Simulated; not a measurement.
# Si_V in LaVO4 (I4_1/amd): do finer grids matter?

Question: how much does the real-space grids and precision change the (0/−1) level of Si_V in LaVO4 (I4_1/amd), and what does each choice cost? Model: a cell of 48 host atoms with 1 V taken out and 1 Si put in.

Calculated with an electronic-structure code; plane-wave PAW DFT; relaxations with PBEsol, then single points with PBEsol, on supercells at fixed charge in a uniform background.

## Step 1: Starting point

The cell holds 48 atoms: 8 La, 7 V, 1 Si and 32 O. Cell: a = 9.866 Å, b = 9.866 Å, c = 10.511 Å, α = 57.8°, β = 57.8°, γ = 64.4°. It derives from LaVO4 (space group I4_1/amd). Nearest the centre at fractional (0.750, 0.750, 0.250): Si16 at 0.00 Å, O20 at 1.71 Å, O31 at 1.71 Å, O48 at 1.71 Å, O35 at 1.71 Å, La3 at 3.24 Å, La1 at 3.24 Å, O27 at 3.62 Å. The cell carries charge −1.

Screening for the image-charge correction: ε∞ = (3.93, 3.93, 4.89), ε0 = (10.92, 10.92, 15.62), computed on the host (DFPT, PBEsol).

The cell's shortest repeat is 9.9 Å.

## Step 2: Relaxing both charge states, PBEsol

The study needs fixed structures, so each charge is relaxed once, at the zone centre alone, from small random displacements that break the symmetry of the site.

Contents of qm1.relax/input.yaml:

```yaml
crystal:
  lattice:
    - [0.0, 7.43239134, 6.48806959]
    - [7.43239134, 0.0, 6.48806959]
    - [7.43239134, 7.43239134, 0.0]
  atoms:
    - { symbol: La, position: [0.0, 0.0, 0.0] }
    - { symbol: La, position: [0.25, 0.25, 0.25] }
    - { symbol: La, position: [0.5, 0.5, 0.5] }
    - { symbol: La, position: [0.75, 0.75, 0.75] }
    - { symbol: La, position: [0.125, 0.625, 0.875] }
    - { symbol: La, position: [0.375, 0.875, 0.125] }
    - { symbol: La, position: [0.625, 0.125, 0.375] }
    - { symbol: La, position: [0.875, 0.375, 0.625] }
    - { symbol: V, position: [0.125, 0.625, 0.375] }
    - { symbol: V, position: [0.375, 0.875, 0.625] }
    - { symbol: V, position: [0.625, 0.125, 0.875] }
    - { symbol: V, position: [0.875, 0.375, 0.125] }
    - { symbol: V, position: [0.0, 0.0, 0.5] }
    - { symbol: V, position: [0.25, 0.25, 0.75] }
    - { symbol: V, position: [0.5, 0.5, 0.0] }
    - { symbol: V, position: [0.75, 0.75, 0.25] }
    - { symbol: O, position: [0.004755, 0.82727, 0.67273] }
    - { symbol: O, position: [0.254755, 0.07727, 0.92273] }
    - { symbol: O, position: [0.504755, 0.32727, 0.17273] }
    - { symbol: O, position: [0.754755, 0.57727, 0.42273] }
    - { symbol: O, position: [0.129755, 0.45227, 0.370245] }
    - { symbol: O, position: [0.379755, 0.70227, 0.620245] }
    - { symbol: O, position: [0.629755, 0.95227, 0.870245] }
    - { symbol: O, position: [0.879755, 0.20227, 0.120245] }
    - { symbol: O, position: [0.20227, 0.879755, 0.79773] }
    - { symbol: O, position: [0.45227, 0.129755, 0.04773] }
    - { symbol: O, position: [0.70227, 0.379755, 0.29773] }
    - { symbol: O, position: [0.95227, 0.629755, 0.54773] }
    - { symbol: O, position: [0.07727, 0.254755, 0.745245] }
    - { symbol: O, position: [0.32727, 0.504755, 0.995245] }
    - { symbol: O, position: [0.57727, 0.754755, 0.245245] }
    - { symbol: O, position: [0.82727, 0.004755, 0.495245] }
    - { symbol: O, position: [0.245245, 0.42273, 0.754755] }
    - { symbol: O, position: [0.495245, 0.67273, 0.004755] }
    - { symbol: O, position: [0.745245, 0.92273, 0.254755] }
    - { symbol: O, position: [0.995245, 0.17273, 0.504755] }
    - { symbol: O, position: [0.120245, 0.79773, 0.20227] }
    - { symbol: O, position: [0.370245, 0.04773, 0.45227] }
    - { symbol: O, position: [0.620245, 0.29773, 0.70227] }
    - { symbol: O, position: [0.870245, 0.54773, 0.95227] }
    - { symbol: O, position: [0.04773, 0.370245, 0.129755] }
    - { symbol: O, position: [0.29773, 0.620245, 0.379755] }
    - { symbol: O, position: [0.54773, 0.870245, 0.629755] }
    - { symbol: O, position: [0.79773, 0.120245, 0.879755] }
    - { symbol: O, position: [0.17273, 0.995245, 0.32727] }
    - { symbol: O, position: [0.42273, 0.245245, 0.57727] }
    - { symbol: O, position: [0.67273, 0.495245, 0.82727] }
    - { symbol: O, position: [0.92273, 0.745245, 0.07727] }
  supercell: [1, 1, 1]
  defects: [{ substitution: { at: 15, symbol: Si } }]
total_charge: -1
basis:
  ecutwfc: 420
  xc_grid: 2
hamiltonian:
  xc: pbesol
  pseudopotentials: { kind: paw, paw: { folder: soft_1 }, xc_functional: pbe }
kpoints:
  mp_grid: { grid: [1, 1, 1] }
scf:
  occupations: { method: fixed }
  max_iter: 100
output:
  forces: true
  charged_corrections:
    epsilon: [3.93, 3.93, 4.89]
    static_epsilon: [10.92, 10.92, 15.62]
    defect_position: [0.75, 0.75, 0.25]
relax:
  f_tol: 0.02
  max_steps: 60
  random_displacement: { amplitude: 0.05, seed: 9228 }
checkpoint:
  write: "../qm1.relax.run"
  compress: false
  write_wavefunctions: true
  write_every: 100000
```

Command:

```console
$ dft run input.yaml --threads 8 --pin off --max-ram 17899MiB --backend cpu --events-out ev --progress --plain --runs-dir out
```

Numbers of over 12 decimals in the logs are rounded to 6 here.

The program printed:

```text
[... repeated set-up lines and file paths are left out, and long positions are rounded to six places ...]
Engine: dft, x86_64-unknown-linux-gnu
Pseudopotentials: kind: paw
Pseudopotential: La, paw, valence charge 11, recommended cutoff 420 eV (normal), soft_1/La.paw
Pseudopotential: V, paw, valence charge 13, recommended cutoff 420 eV (normal), soft_1/V.paw
Pseudopotential: Si, paw, valence charge 4, recommended cutoff 420 eV (normal), soft_1/Si.paw
Pseudopotential: O, paw, valence charge 6, recommended cutoff 420 eV (normal), soft_1/O.paw
Functional definition: PBEsol
  exchange = pbesol_x
  correlation = pbesol_c
Crystal: 48 atoms, lattice volume = 716.808 Å³
Basis set: ecut = 420 eV, 14021 PW (Γ), exchange–correlation on 144×144×144 points (8 copies of the dense FFT grid, shifted against one another)
Bands: 236, of which v1, the nominal top of the filled ones, is band 188 counted from 1 (187 counted from 0)
Symmetry: 1 space group operations
k-points: 1
Non-local potential: La, projectors of the file, l = 0: 3, l = 1: 2, l = 2: 2, l = 3: 3
Non-local potential: V, projectors of the file, l = 0: 3, l = 1: 2, l = 2: 3, l = 3: 1
Non-local potential: Si, projectors of the file, l = 0: 2, l = 1: 2, l = 2: 1
Non-local potential: O, projectors of the file, l = 0: 2, l = 1: 2, l = 2: 1
PAW form: soft (Blöchl's): semilocal exchange-correlation on the pseudo side does not see the compensation charge
PAW frozen core: La, regenerated for the run's functional, and the local potential with it (the file was generated under x = pbe(κ = 0.804, μ = 0.219515), c = pbe(β = 0.066725))
PAW frozen core: V, regenerated for the run's functional, and the local potential with it (the file was generated under x = pbe(κ = 0.804, μ = 0.219515), c = pbe(β = 0.066725))
PAW frozen core: Si, regenerated for the run's functional, and the local potential with it (the file was generated under x = pbe(κ = 0.804, μ = 0.219515), c = pbe(β = 0.066725))
PAW frozen core: O, regenerated for the run's functional, and the local potential with it (the file was generated under x = pbe(κ = 0.804, μ = 0.219515), c = pbe(β = 0.066725))
PAW one-centre angular grid: La, 590 points (default); XC on 64 Gauss nodes
PAW one-centre angular grid: V, 590 points (default); XC on 64 Gauss nodes
PAW one-centre angular grid: Si, 110 points (default); XC on 64 Gauss nodes
PAW one-centre angular grid: O, 110 points (default); XC on 64 Gauss nodes
Initial density: superposition of atomic densities (chi_scale 0.1, normalization cell, long waves kept (reshape's long-wave potential 0.12 eV rms))
Initial wavefunctions: pseudopotential atomic-orbital guess
Functional: x = pbesol(κ = 0.804, μ = 0.123457), c = pbesol(β = 0.046)
SCF iter   1: F=—  HF=-88121.473969 eV  |F-HF|=—  |Δ(HF+E_count)|=         —  Δρ=5.17e-2  dr2=3.03e1  ethr=3.10e-3  ⟨swp⟩=3.0  Hψ=700  notcnv=0  defer=36
preconditioner: auto → Resta (q_TF=auto, 2.450 Å⁻¹)  ε∞=6.7  [insulator: Δε(μ)=1.695 eV  Ē_g=10.137 eV  n_scr=164 (ndim 8)  ℏωp=24.2 eV  f_vac=0.000  ε∞_Penn≈6.7]
SCF iter   2: F=—  HF=-88116.222938 eV  |F-HF|=—  |Δ(HF+E_count)|=    5.25e0  Δρ=2.89e-2  dr2=9.24e0  ethr=3.10e-3  ⟨swp⟩=6.0  Hψ=656  notcnv=0  defer=46
SCF iter   3: F=—  HF=-88114.680056 eV  |F-HF|=—  |Δ(HF+E_count)|=    1.54e0  Δρ=2.07e-2  dr2=4.08e0  ethr=2.46e-3  ⟨swp⟩=4.0  Hψ=389  notcnv=0  defer=46
SCF iter   4: F=—  HF=-88114.256844 eV  |F-HF|=—  |Δ(HF+E_count)|=   4.23e-1  Δρ=1.57e-2  dr2=1.94e0  ethr=1.08e-3  ⟨swp⟩=5.0  Hψ=404  notcnv=0  defer=44
SCF iter   5: F=—  HF=-88114.033838 eV  |F-HF|=—  |Δ(HF+E_count)|=   2.23e-1  Δρ=4.38e-3  dr2=2.14e-1  ethr=5.15e-4  ⟨swp⟩=4.0  Hψ=616  notcnv=0  defer=44
SCF iter   6: F=—  HF=-88114.066197 eV  |F-HF|=—  |Δ(HF+E_count)|=   3.24e-2  Δρ=2.25e-3  dr2=4.45e-2  ethr=5.69e-5  ⟨swp⟩=5.0  Hψ=335  notcnv=0  defer=46
[...]
relax step   2: F+E_penalty+E_count = -88115.13765410 eV  Δ(F+E_penalty+E_count) = -1.042e0 eV  max|allowed force component| = 1.692e0 eV/Å  Δτ_max = 0.1949 Å  (9 SCF iters, dr2 threshold 1.00e-4 eV, accepted)
[...]
relax step   4: F+E_penalty+E_count = -88115.84297165 eV  Δ(F+E_penalty+E_count) = -1.802e-2 eV  max|allowed force component| = 2.455e-2 eV/Å  Δτ_max = 0.0288 Å  (8 SCF iters, dr2 threshold 2.47e-6 eV, accepted)
[...]
relax step   5: F+E_penalty+E_count = -88115.84345915 eV  Δ(F+E_penalty+E_count) = -4.875e-4 eV  max|allowed force component| = 3.994e-3 eV/Å  Δτ_max = 0.0076 Å  (8 SCF iters, accepted)
NSCF: frozen V_eff on 1 k-points
[...]
SCF converged after 8 iterations
Free energy (F): -88115.843459 eV
Harris-Foulkes:  -88115.843459 eV  (|F-HF|=7.05e-8)
Internal energy: -88115.843459 eV  (E = F + TS)
E sigma→0 (E₀):  -88115.843459 eV
Fermi energy:    6.177265 eV
--- Per-component energies (eV) ---
  E_band       = -2750.259541
  E_kinetic    = 8976.608395
  E_local      = -28307.830686  (includes V_loc(G=0)·N_el)
  E_nonlocal   = 2978.838836
  E_hartree    = 11090.488372
  E_xc         = -4260.180969
  E_vxc        = -5131.985547  (∫ρ·V_xc dr)
  E_paw        = -55830.586545  (= ΣΔE_a)
  E_vpaw       = -3446.900339  (= ΣTr[D̂ρ^β])
  E_aug_tail   = 0.033207  (compensation charges beyond the density's cutoff)
  E_ewald      = -22766.774887
  E_core_change = 3.560819  (= ΣΔE_core)
  E_smearing   = -0.000000  (= −TS)
  E_closure    = 0.000000  (closes the sum)
  E_deformation_potential = -16.102130  (in the stress; not in F)
  Σ components = -88115.843459   (vs F -88115.843459, Δ=0.00e0)
--- Forces (eV/Å), atoms counted from 1 ---
  atom   1  La    -0.00043061     0.00000969    -0.00191987
  atom   2  La    -0.00134965    -0.00014467    -0.00004072
  atom   3  La     0.00041712    -0.00072351     0.00215502
  [... 12 atoms left out ...]
  atom  16  Si     0.00033351    -0.00070130     0.00016033
  [... 3 atoms left out ...]
  atom  20  O     -0.00016951     0.00119505     0.00368201
  [... 1 atom left out ...]
  atom  22  O      0.00125560    -0.00036755    -0.00125206
  [... 4 atoms left out ...]
  atom  27  O     -0.00122372    -0.00041029    -0.00115317
  [... 3 atoms left out ...]
  atom  31  O      0.00055052    -0.00080944     0.00313763
  [... 3 atoms left out ...]
  atom  35  O      0.00081139    -0.00007437    -0.00368683
  [... 1 atom left out ...]
  atom  37  O     -0.00026793     0.00121395     0.00107449
  [... 10 atoms left out ...]
  atom  48  O     -0.00082334    -0.00061996    -0.00399376
  max |Σ_I F_I| component: 4.44e-5 eV/Å
--- Charged-cell corrections in eV (Makov–Payne, q = -1.000 e, ε = [10.920, 10.920, 15.620]) ---
  F (periodic)     = -88115.843459  (uncorrected; the corrections below are reported, never added to it)
  E_corr1          = +0.188859  (monopole, q²α_M/2ε̄L, of the cell on which ε is isotropic)
  F Makov-Payne    = -88115.654600  (F + E_corr1; no measured alignment; for a localised charge, not one spread in a band: unchecked)
  no potential alignment in this run, which stands beside a crystal: run the host's input off dft write-host-input, and read the two finished runs by dft place-levels (neither reads a slab, a wire or a sheet, whose cell leaves a vacuum)
--- Band table (eV) ---
  k-point 0: bands = ["-57.5179", "-57.5179", "-57.4175", "-57.4173", [... 228 left out ...] "11.3546", "11.3558", "11.3558", "11.3663"]
--- Relaxed structure (5 steps of the walk, 5 accepted, 0 SCFs on fresh bases) ---
  F+E_penalty+E_count = -88115.84345915 eV   max|allowed force component| = 3.994e-3 eV/Å
  atoms:
    - { symbol: La, position: [-0.004946, -0.005166, 0.004970] }
    - { symbol: La, position: [0.249688, 0.249919, 0.250017] }
    - { symbol: La, position: [0.504785, 0.504535, 0.495250] }
    [... 12 atoms left out ...]
    - { symbol: Si, position: [0.749918, 0.749686, 0.250104] }
    [... 3 atoms left out ...]
    - { symbol: O, position: [0.755079, 0.582560, 0.417269] }
    [... 1 atom left out ...]
    - { symbol: O, position: [0.374632, 0.701966, 0.625105] }
    [... 4 atoms left out ...]
    - { symbol: O, position: [0.701943, 0.374661, 0.297859] }
    [... 3 atoms left out ...]
    - { symbol: O, position: [0.582795, 0.754862, 0.244889] }
    [... 3 atoms left out ...]
    - { symbol: O, position: [0.744703, 0.916852, 0.255276] }
    [... 1 atom left out ...]
    - { symbol: O, position: [0.124973, 0.797629, 0.202321] }
    [... 10 atoms left out ...]
    - { symbol: O, position: [0.917082, 0.744492, 0.082973] }
```

Wall time 14 s (8 threads of AMD EPYC 7B13 (Zen 3), shared host); peak memory 1.1 GiB; 90 s of CPU time.

Relaxation path:

```csv
step,energy less that of the first step (eV),largest force component (eV/Å)
1,0.0000,3.1398
2,-1.0424,1.6923
3,-1.7297,0.1989
4,-1.7477,0.0245
5,-1.7482,0.0040
```

The atoms that moved most (Å, from the sites as typed, ahead of the random displacement, the mean shift of all atoms taken out):

```csv
atom,dx,dy,dz,length
La6,0.000,0.090,0.044,0.100
La7,-0.089,-0.001,-0.044,0.100
La5,0.089,-0.001,-0.044,0.099
La8,0.000,-0.088,0.044,0.098
La1,0.000,0.001,-0.063,0.063
La3,-0.001,0.001,0.063,0.063
O31,-0.001,0.039,0.039,0.056
O35,-0.039,0.001,-0.039,0.055
```

Neighbours of Si16 at the end:

```csv
atom,distance (Å)
O31,1.657
O20,1.657
O35,1.657
O48,1.657
La1,3.181
La3,3.181
O44,3.667
O37,3.667
O27,3.667
O22,3.667
```

```csv
charge,moment set (μB),steps,largest displacement (Å),time
−1,0,5,0.10,14 s
0,1,6,0.08,32 s
```

The relaxation ends 36 meV an atom lower than the displaced start, with a largest force component of 0.0040 eV/Å.

[end of part 1 of 2]

[Logs are printed without paths, hosts, clocks, repeated set-up lines and the standing remarks that a program may print on its own settings, such as how far it seeks lower states.]

[Hosts, paths, dates, database ids (printed as entryN), source tags and the programs' standing remarks are cut or masked in the printed files.]

[Where a table of states has a column of steps, it counts the stored structures, which are thinned; the runs took as many ionic steps or more.]

[For some hosts the program warned that the k-mesh of the response run may be too coarse for force constants and the static dielectric constant; such warnings are not shown here.]
